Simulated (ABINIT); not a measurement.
# SnS2 (Berndtite-2T): a self-consistent loop beyond G0W0, cycle by cycle

How far does self-consistency move the gap of SnS2 (Berndtite-2T)?

Method: PBEsol and many-body steps on it, plane waves, in ABINIT 10.8.3.

The database entry behind the starting cell differs from later determinations by our own check (c about 0.5 % short), so it need not match the best structure at ambient conditions.

### 1. Starting point

It takes space group P-3m1 (No. 164, trigonal). The conventional cell has a = 3.639 Å, b = 3.639 Å, c = 5.868 Å, α = 90.00°, β = 90.00°, γ = 120.00°. Sn has 6 S at 2.56 Å nearest. S has 3 Sn at 2.56 Å nearest. Farther neighbours and most contacts between anions are not listed.

Structure file:

```cif
data_structure
_symmetry_space_group_name_H-M 'P 1'
_symmetry_Int_Tables_number 1
_cell_length_a 3.6390
_cell_length_b 3.6390
_cell_length_c 5.8680
_cell_angle_alpha 90.000
_cell_angle_beta 90.000
_cell_angle_gamma 120.000
_cell_volume 67.30
loop_
_atom_site_label
_atom_site_type_symbol
_atom_site_fract_x
_atom_site_fract_y
_atom_site_fract_z
_atom_site_occupancy
Sn1 Sn 0.00000 0.00000 0.00000 1
S2 S 0.33333 0.66667 0.25000 1
S3 S 0.66667 0.33333 0.75000 1
```

The cell and positions come from the Crystallography Open Database and are kept as given unless a step says otherwise.

### 2. Empty states on the mesh, 3×3×2 mesh, 157 bands

This step: ABINIT 10.8.3; DFT, PBEsol, plane waves, norm-conserving pseudopotentials.

The sums over transitions need many empty states on a uniform mesh; this step solves for them.

Contents of run.abi:

```
acell 3*1.0 Angstrom
rprim 
  3.639000000016 -0.000000000004 0.000000000000
  -1.819500000005 3.151466444388 0.000000000000
  0.000000000000 0.000000000000 5.868000000000
ntypat 2
znucl 50 16
natom 3
typat 1 2 2
xred 
  0.000000000000 0.000000000000 0.000000000000
  0.333333333333 0.666666666667 0.250000000000
  0.666666666667 0.333333333333 0.750000000000
pp_dirpath "pseudos"
pseudos "Sn.upf, S.upf"
ecut 38
ngkpt 3 3 2
nshiftk 1
shiftk 0 0 0
kptopt 1
chksymbreak 0
iscf -2
irdden 1
istwfk *1
nband 157
nbdbuf 14
tolwfr 1e-09
nstep 60
prtvol 0
indata_prefix "in"
outdata_prefix "out"
tmpdata_prefix "tmp"
```

Command:

```sh
$ OMP_NUM_THREADS=1 mpirun -n 4 abinit run.abi > log
```

Numbers of over 12 decimals in the logs are rounded to 6 here.

Output:

```text
.Version 10.8.3 of ABINIT. v10.8.2 released Aug 2026.

 Symmetries : space group P-3 m 1 (#164); Bravais hP (primitive hexag.)
[... echo of the input left out ...]
== DATASET  1 ==================================================================
-   mpi_nproc: 4, omp_nthreads: 1 (-1 if OMP is not activated)

--- !DatasetInfo
iteration_state: {dtset: 1, }
dimensions: {natom: 3, nkpt: 6, mband: 157, nsppol: 1, nspinor: 1, nspden: 1, mpw: 5155, }
cutoff_energies: {ecut:  38.0, pawecutdg:  -1.0, }
[...]
2.97009    2.97009    2.97822    2.97822    3.07803    3.07803    3.08567    3.09569
   3.09569    3.11333    3.11333    3.12223    3.12465    3.17783    3.17783    3.25666
   3.29208    3.29209    3.36704    3.39467    3.39693
 prteigrs : prtvol=0 or 1, do not print more k-points.

== END DATASET(S) ==============================================================
================================================================================

 -outvars: echo values of variables after computation  --------
            nband         157
             nkpt           6
          spgroup         164
 [... the other variables as echoed above ...]

 Calculation completed.
```

Elapsed: 54 s, on 4 MPI ranks of Arm Neoverse V1, shared host; peak memory 0.36 GiB.

This step gave:

```
gap                                                           : 1.819 eV
k of the valence top                                          : 0, 0, 0
k of the conduction bottom                                    : 0.3333, 0, 0.5
least direct gap                                              : 1.859 eV
k points computed                                             : 6
lowest point of the top converged band, above the valence top : 78.8910 eV
```

On this mesh the gap is 1.819 eV.

The density comes from a self-consistent run that is not shown.

### 3. Screening, 3×3×2 mesh, 143 bands, screening to 166 eV

The RPA dielectric matrix is built and inverted for each q.

This step: RPA screening on PBEsol, plane waves, norm-conserving pseudopotentials.

run.abi, as its differences from that of step 2:

```diff
@@ -21,10 +21,11 @@
 chksymbreak 0
-iscf -2
-irdden 1
 istwfk *1
-nband 157
-nbdbuf 14
-tolwfr 1e-09
-nstep 60
-prtvol 0
+occopt 1
+irdwfk 1
+optdriver 3
+nband 143
+ecuteps 6.1
+inclvkb 2
+awtr 1
+symchi 1
 indata_prefix "in"
```

Output:

```text
.Version 10.8.3 of ABINIT. v10.8.2 released Aug 2026.

 Symmetries : space group P-3 m 1 (#164); Bravais hP (primitive hexag.)
[... echo of the input left out ...]
== DATASET  1 ==================================================================
-   mpi_nproc: 4, omp_nthreads: 1 (-1 if OMP is not activated)

--- !DatasetInfo
iteration_state: {dtset: 1, }
dimensions: {natom: 3, nkpt: 6, mband: 143, nsppol: 1, nspinor: 1, nspden: 1, mpw: 5155, }
cutoff_energies: {ecut:  38.0, pawecutdg:  -1.0, }
electrons: {nelect:   3.40000000E+01, charge:   0.00000000E+00, occopt:   1.00000000E+00, tsmear:   1.00000000E-02, }

 SCREENING: Calculation of the susceptibility and dielectric matrices

 Based on a program developped by R.W. Godby, V. Olevano, G. Onida, and L. Reining.
 Incorporated in ABINIT by V. Olevano, G.-M. Rignanese, and M. Torrent.
.Using double precision arithmetic ; gwpc =  8

[... cell and pseudopotentials left out ...]
--------------------------------------------------------------------------------

 ==== K-mesh for the wavefunctions ====
 Number of points in the irreducible wedge :     6
[... list of points left out ...]
 Together with 12 symmetry operations and time-reversal symmetry
 yields    18 points in the full Brillouin Zone.

 ==== Q-mesh for the screening function ====
 Number of points in the irreducible wedge :     6
[... list of points left out ...]
 Together with 12 symmetry operations and time-reversal symmetry
 yields    18 points in the full Brillouin Zone.

 setmesh: FFT mesh size selected  =    24x   24x   45
          total number of points  =        25920

 vcoul_init : cutoff-mode = AUXILIARY_FUNCTION
 q-points for optical limit:   1
     1)      0.000010    0.000020    0.000030

- screening: taking advantage of time-reversal symmetry
- Maximum band index for partially occupied states nbvw = 17
- Remaining bands to be divided among processors   nbcw = 126
- Number of bands treated by each node ~31

 Number of electrons calculated from density =   34.0000; Expected =   34.0000
 average of density, n =  0.074868
 r_s =    1.4719
 omega_plasma =   26.3939 [eV]

 calculating chi0 at frequencies [eV] :
  1    0.000000E+00    0.000000E+00
  2    0.000000E+00    2.639395E+01

--------------------------------------------------------------------------------
  q-point number  1        q = ( 0.000000, 0.000000, 0.000000) [r.l.u.]
--------------------------------------------------------------------------------
[... chi0 elements left out ...]
 For q-point:  0.000010 0.000020 0.000030
  dielectric constant =  11.8836
  dielectric constant without local fields =  13.7742

  Average fulfillment of the sum rule on Im[epsilon] for q-point    1 :     67.80  [%]
[... wings left out ...]
  q-point number  2        q = ( 0.333333, 0.000000, 0.000000) [r.l.u.]
--------------------------------------------------------------------------------
[... chi0 elements left out ...]
  Average fulfillment of the sum rule on Im[epsilon] for q-point    2 :     72.26  [%]

 [... 4 further q-points ...]
```

Wall time 31 s (4 MPI ranks); peak memory 0.89 GiB; 2.1 min of CPU time.

This step gave:

```yaml
eps_infinity_with_local_fields_on_this_mesh_along_the_program_s_q_direction: 11.88
the_same_without_local_fields: 13.77
plasma_frequency: 26.39 eV
plane_waves_in_the_screening_matrix: 313
```

Local fields lower ε∞ by 14 %. On a Γ-centred mesh this coarse the value itself is usually too large, while a short band sum pulls it down.

### 4. G0W0

The self-energy is evaluated for the states that the input lists, and the levels follow from it, in one-shot runs by the linearised quasiparticle equation.

This step: G0W0 on PBEsol, plane waves, norm-conserving pseudopotentials.

run.abi, as its differences from that of step 3:

```diff
@@ -24,8 +24,19 @@
 irdwfk 1
-optdriver 3
+optdriver 4
 nband 143
+gwcalctyp 0
+ecutsigx 38
+symsigma 1
+nkptgw 3
+kptgw 
+  0.0000000000 0.0000000000 0.0000000000
+  0.3333333333 0.0000000000 0.5000000000
+  0.0000000000 0.0000000000 0.5000000000
+bdgw 
+  15 19
+  16 19
+  16 19
 ecuteps 6.1
-inclvkb 2
-awtr 1
-symchi 1
+irdscr 1
+ppmodel 1
 indata_prefix "in"
```

Output:

```text
.Version 10.8.3 of ABINIT. v10.8.2 released Aug 2026.

 Symmetries : space group P-3 m 1 (#164); Bravais hP (primitive hexag.)
[... echo of the input left out ...]
== DATASET  1 ==================================================================
-   mpi_nproc: 4, omp_nthreads: 1 (-1 if OMP is not activated)

--- !DatasetInfo
iteration_state: {dtset: 1, }
dimensions: {natom: 3, nkpt: 6, mband: 143, nsppol: 1, nspinor: 1, nspden: 1, mpw: 5155, }
cutoff_energies: {ecut:  38.0, pawecutdg:  -1.0, }
electrons: {nelect:   3.40000000E+01, charge:   0.00000000E+00, occopt:   1.00000000E+00, tsmear:   1.00000000E-02, }

 SIGMA: Calculation of the GW corrections

 Based on a program developped by R.W. Godby, V. Olevano, G. Onida, and L. Reining.
 Incorporated in ABINIT by V. Olevano, G.-M. Rignanese, and M. Torrent.
.Using double precision arithmetic ; gwpc =  8

[... cell and pseudopotentials left out ...]
--------------------------------------------------------------------------------

 ==== K-mesh for the wavefunctions ====
 Number of points in the irreducible wedge :     6
[... list of points left out ...]
 Together with 12 symmetry operations and time-reversal symmetry
 yields    18 points in the full Brillouin Zone.

 ==== Q-mesh for screening function ====
 Number of points in the irreducible wedge :     6
[... list of points left out ...]
 Together with 12 symmetry operations and time-reversal symmetry
 yields    18 points in the full Brillouin Zone.

 vcoul_init : cutoff-mode = AUXILIARY_FUNCTION
 q-points for optical limit:   1
     1)      0.000010    0.000020    0.000030
 setmesh: FFT mesh size selected  =    36x   36x   64
          total number of points  =        82944

 Number of electrons calculated from density =   34.0000; Expected =   34.0000
 average of density, n =  0.074868
 r_s =    1.4719
 omega_plasma =   26.3939 [eV]

 === KS Band Gaps ===
  >>>> For spin  1
   Minimum direct gap =   1.8593 [eV], located at k-point      :   0.0000  0.0000  0.0000
   Fundamental gap    =   1.8187 [eV], Top of valence bands at :   0.0000  0.0000  0.0000
                                       Bottom of conduction at :   0.3333  0.0000  0.5000
 SIGMA fundamental parameters:
 PLASMON POLE MODEL  1
 number of plane-waves for SigmaX                 5155
 number of plane-waves for SigmaC and W            313
 number of plane-waves for wavefunctions          5155
 number of bands                                   143
 number of independent spin polarizations            1
 number of spinorial components                      1
 number of k-points in IBZ                           6
 number of q-points in IBZ                           6
 number of symmetry operations                      12
 number of k-points in BZ                           18
 number of q-points in BZ                           18
 number of frequencies for dSigma/dE                 9
 frequency step for dSigma/dE [eV]                0.25
 number of omega for Sigma on real axis              0
 max omega for Sigma on real axis  [eV]           0.00
 zcut for avoiding poles [eV]                     0.10

 EPSILON^-1 parameters (SCR file):
 dimension of the eps^-1 matrix on file            313
 dimension of the eps^-1 matrix used               313
 number of plane-waves for wavefunctions          5155
 number of bands                                   143
 number of q-points in IBZ                           6
 number of frequencies                               2
 number of real frequencies                          1
 number of imag frequencies                          1

 matrix elements of self-energy operator (all in [eV])

 Perturbative Calculation

--- !SelfEnergy_ee
iteration_state: {dtset: 1, }
kpoint     : [   0.000,    0.000,    0.000, ]
spin       : 1
KS_gap     :    1.859
QP_gap     :    2.878
Delta_QP_KS:    1.019
data: !SigmaeeData |
     Band     E0 <VxcDFT>   SigX SigC(E0)      Z dSigC/dE  Sig(E)    E-E0       E
       15   4.435 -13.574 -16.290   2.071   0.769  -0.301 -14.070  -0.496   3.939
       16   4.435 -13.574 -16.290   2.071   0.769  -0.301 -14.070  -0.496   3.939
       17   4.824 -13.400 -16.051   1.962   0.771  -0.296 -13.932  -0.531   4.293
       18   6.683 -13.131  -8.840  -3.678   0.797  -0.255 -12.643   0.488   7.171
       19   8.331 -11.117  -6.266  -4.239   0.807  -0.239 -10.623   0.493   8.825

--- !SelfEnergy_ee
iteration_state: {dtset: 1, }
kpoint     : [   0.333,    0.000,    0.500, ]
spin       : 1
KS_gap     :    2.369
QP_gap     :    3.350
Delta_QP_KS:    0.981
data: !SigmaeeData |
     Band     E0 <VxcDFT>   SigX SigC(E0)      Z dSigC/dE  Sig(E)    E-E0       E
       16   3.724 -12.645 -15.550   2.187   0.773  -0.294 -13.200  -0.555   3.169
[...]
--- !SelfEnergy_ee
iteration_state: {dtset: 1, }
kpoint     : [   0.000,    0.000,    0.500, ]
spin       : 1
KS_gap     :    3.301
QP_gap     :    4.341
Delta_QP_KS:    1.039
data: !SigmaeeData |
     Band     E0 <VxcDFT>   SigX SigC(E0)      Z dSigC/dE  Sig(E)    E-E0       E
[...]
17   4.577 -13.691 -16.363   2.033   0.768  -0.302 -14.181  -0.491   4.086
       18   7.878 -13.891  -9.378  -3.817   0.788  -0.269 -13.343   0.549   8.427
       19   8.413 -11.329  -6.435  -4.266   0.807  -0.239 -10.822   0.507   8.920

== END DATASET(S) ==============================================================
================================================================================

 -outvars: echo values of variables after computation  --------
           etotal      0.0000000000E+00
            nband         143
             nkpt           6
          spgroup         164
 [... the other variables as echoed above ...]

 Calculation completed.
```

Wall time 21 s (4 MPI ranks); peak memory 0.86 GiB.

This step gave:

```
G0W0 gap on the points computed              : 2.811 eV
starting gap on the mesh                     : 1.819 eV
k of the valence top                         : 0, 0, 0
k of the conduction bottom                   : 0.3333, 0, 0.5
Z at the valence top                         : 0.771
Z at the conduction bottom                   : 0.795
least direct G0W0 gap on the computed points : 2.878 eV
```

The gap on the mesh goes from 1.82 eV to 2.81 eV, a correction of +0.99 eV.

### 5. QSGW, cycle 1

This step: QSGW on PBEsol, plane waves, norm-conserving pseudopotentials.

run.abi, as its differences from that of step 4:

```diff
@@ -26,14 +26,20 @@
 nband 143
-gwcalctyp 0
+gwcalctyp 28
 ecutsigx 38
-symsigma 1
-nkptgw 3
+symsigma 0
+nkptgw 6
 kptgw 
   0.0000000000 0.0000000000 0.0000000000
+  0.3333333333 0.0000000000 0.0000000000
+  0.3333333333 0.3333333333 0.0000000000
+  0.0000000000 0.0000000000 0.5000000000
   0.3333333333 0.0000000000 0.5000000000
-  0.0000000000 0.0000000000 0.5000000000
+  0.3333333333 0.3333333333 0.5000000000
 bdgw 
-  15 19
-  16 19
-  16 19
+  12 27
+  12 27
+  12 27
+  12 27
+  12 27
+  12 27
 ecuteps 6.1
@@ -41,2 +47,3 @@
 ppmodel 1
+rhoqpmix 0.3
 indata_prefix "in"
```

Output:

```text
.Version 10.8.3 of ABINIT. v10.8.2 released Aug 2026.

 Symmetries : space group P-3 m 1 (#164); Bravais hP (primitive hexag.)
[... echo of the input left out ...]
== DATASET  1 ==================================================================
-   mpi_nproc: 4, omp_nthreads: 1 (-1 if OMP is not activated)

--- !DatasetInfo
iteration_state: {dtset: 1, }
dimensions: {natom: 3, nkpt: 6, mband: 143, nsppol: 1, nspinor: 1, nspden: 1, mpw: 5155, }
cutoff_energies: {ecut:  38.0, pawecutdg:  -1.0, }
electrons: {nelect:   3.40000000E+01, charge:   0.00000000E+00, occopt:   1.00000000E+00, tsmear:   1.00000000E-02, }

 SIGMA: Calculation of the GW corrections

 Based on a program developped by R.W. Godby, V. Olevano, G. Onida, and L. Reining.
 Incorporated in ABINIT by V. Olevano, G.-M. Rignanese, and M. Torrent.
.Using double precision arithmetic ; gwpc =  8

[... cell and pseudopotentials left out ...]
--------------------------------------------------------------------------------

 ==== K-mesh for the wavefunctions ====
 Number of points in the irreducible wedge :     6
[... list of points left out ...]
 Together with 12 symmetry operations and time-reversal symmetry
 yields    18 points in the full Brillouin Zone.

 ==== Q-mesh for screening function ====
 Number of points in the irreducible wedge :     6
[... list of points left out ...]
 Together with 12 symmetry operations and time-reversal symmetry
 yields    18 points in the full Brillouin Zone.

 vcoul_init : cutoff-mode = AUXILIARY_FUNCTION
 q-points for optical limit:   1
     1)      0.000010    0.000020    0.000030
 setmesh: FFT mesh size selected  =    36x   36x   64
          total number of points  =        82944

 Number of electrons calculated from density =   34.0000; Expected =   34.0000
[...]
KS_gap     :    2.369
QP_gap     :    3.624
Delta_QP_KS:    1.255
data: !SigmaeeData |
     Band     E_DFT   <VxcDFT>   E(N-1)  <Hhartree>   SigX  SigC[E(N-1)]    Z     dSigC/dE  Sig[E(N)]  DeltaE  E(N)_pert E(N)_diago
[...]
--- !SelfEnergy_ee
iteration_state: {dtset: 1, }
kpoint     : [   0.333,    0.333,    0.500, ]
spin       : 1
KS_gap     :    3.399
QP_gap     :    4.755
Delta_QP_KS:    1.356
data: !SigmaeeData |
     Band     E_DFT   <VxcDFT>   E(N-1)  <Hhartree>   SigX  SigC[E(N-1)]    Z     dSigC/dE  Sig[E(N)]  DeltaE  E(N)_pert E(N)_diago
[...]
26    16.529   -11.325    16.529    27.854    -5.028    -5.656     1.000     0.000   -10.684     0.641    17.170    17.187
       27    16.529   -11.325    16.529    27.854    -5.028    -5.656     1.000     0.000   -10.684     0.642    17.171    17.188

 New Fermi energy :        2.089468E-01 Ha ,    5.685731E+00 eV

 === QP Band Gaps ===
  >>>> For spin  1
   Minimum direct gap =   3.1524 [eV], located at k-point      :   0.0000  0.0000  0.0000
   Fundamental gap    =   3.1013 [eV], Top of valence bands at :   0.0000  0.0000  0.0000
                                       Bottom of conduction at :   0.3333  0.0000  0.5000

 writing QP data on file : out_QPS

 Convergence of QP corrections
 >>>>> For spin  1 <<<<<
.  kptgw no:  1; Maximum DeltaE = (   0.000   0.000) for band index:  9
.  kptgw no:  2; Maximum DeltaE = (   0.306   0.001) for band index:  9
.  kptgw no:  3; Maximum DeltaE = (   0.660   0.002) for band index: 10
.  kptgw no:  4; Maximum DeltaE = (   0.534   0.000) for band index:  2
.  kptgw no:  5; Maximum DeltaE = (   0.456   0.025) for band index: 10
.  kptgw no:  6; Maximum DeltaE = (   0.598   0.001) for band index:  4

== END DATASET(S) ==============================================================
================================================================================

 -outvars: echo values of variables after computation  --------
           etotal      0.0000000000E+00
            nband         143
             nkpt           6
          spgroup         164
 [... the other variables as echoed above ...]

 Calculation completed.
```

It took 1.9 min on 4 MPI ranks; peak memory 1.2 GiB; 7.7 min of CPU time.

This step gave:

```yaml
quasiparticle_gap_on_the_mesh: 3.101 eV
gap_of_the_density_functional_on_the_mesh: 1.819 eV
k_of_the_valence_top: 0, 0, 0
k_of_the_conduction_bottom: 0.3333, 0, 0.5
z_at_the_valence_top: 1
z_at_the_conduction_bottom: 1
least_direct_quasiparticle_gap_on_the_computed_points: 3.152 eV
```

Against G0W0 in ABINIT (3×3×2 mesh, 143 bands, screening to 166 eV, Godby-Needs plasmon pole), the gap moves by +0.290 eV.

(Part 1 of 3 ends here.)

[Paths, hosts, dates, memory and timing lines, banners, echoed tables and standing remarks are left out of the program output.]

[Logs are printed without paths, hosts, clocks, repeated set-up lines and the standing remarks that a program may print on its own settings, such as how far it seeks lower states.]

[Runs of the session that timed out or met a known fault of the program may be left out.]

[Hosts, paths, dates, database ids (printed as entryN), source tags and the programs' standing remarks are cut or masked in the printed files.]

[G0W0 gaps are taken among the corrected bands and points alone; a level outside them can change the order at an edge.]

[Where the unnamed code stands beside ABINIT at settings called matched, ABINIT's density can come from a denser mesh and the files from another edition; pairs whose starting gaps differed by over 0.03 eV were left out, so agreement reads better than it is.]
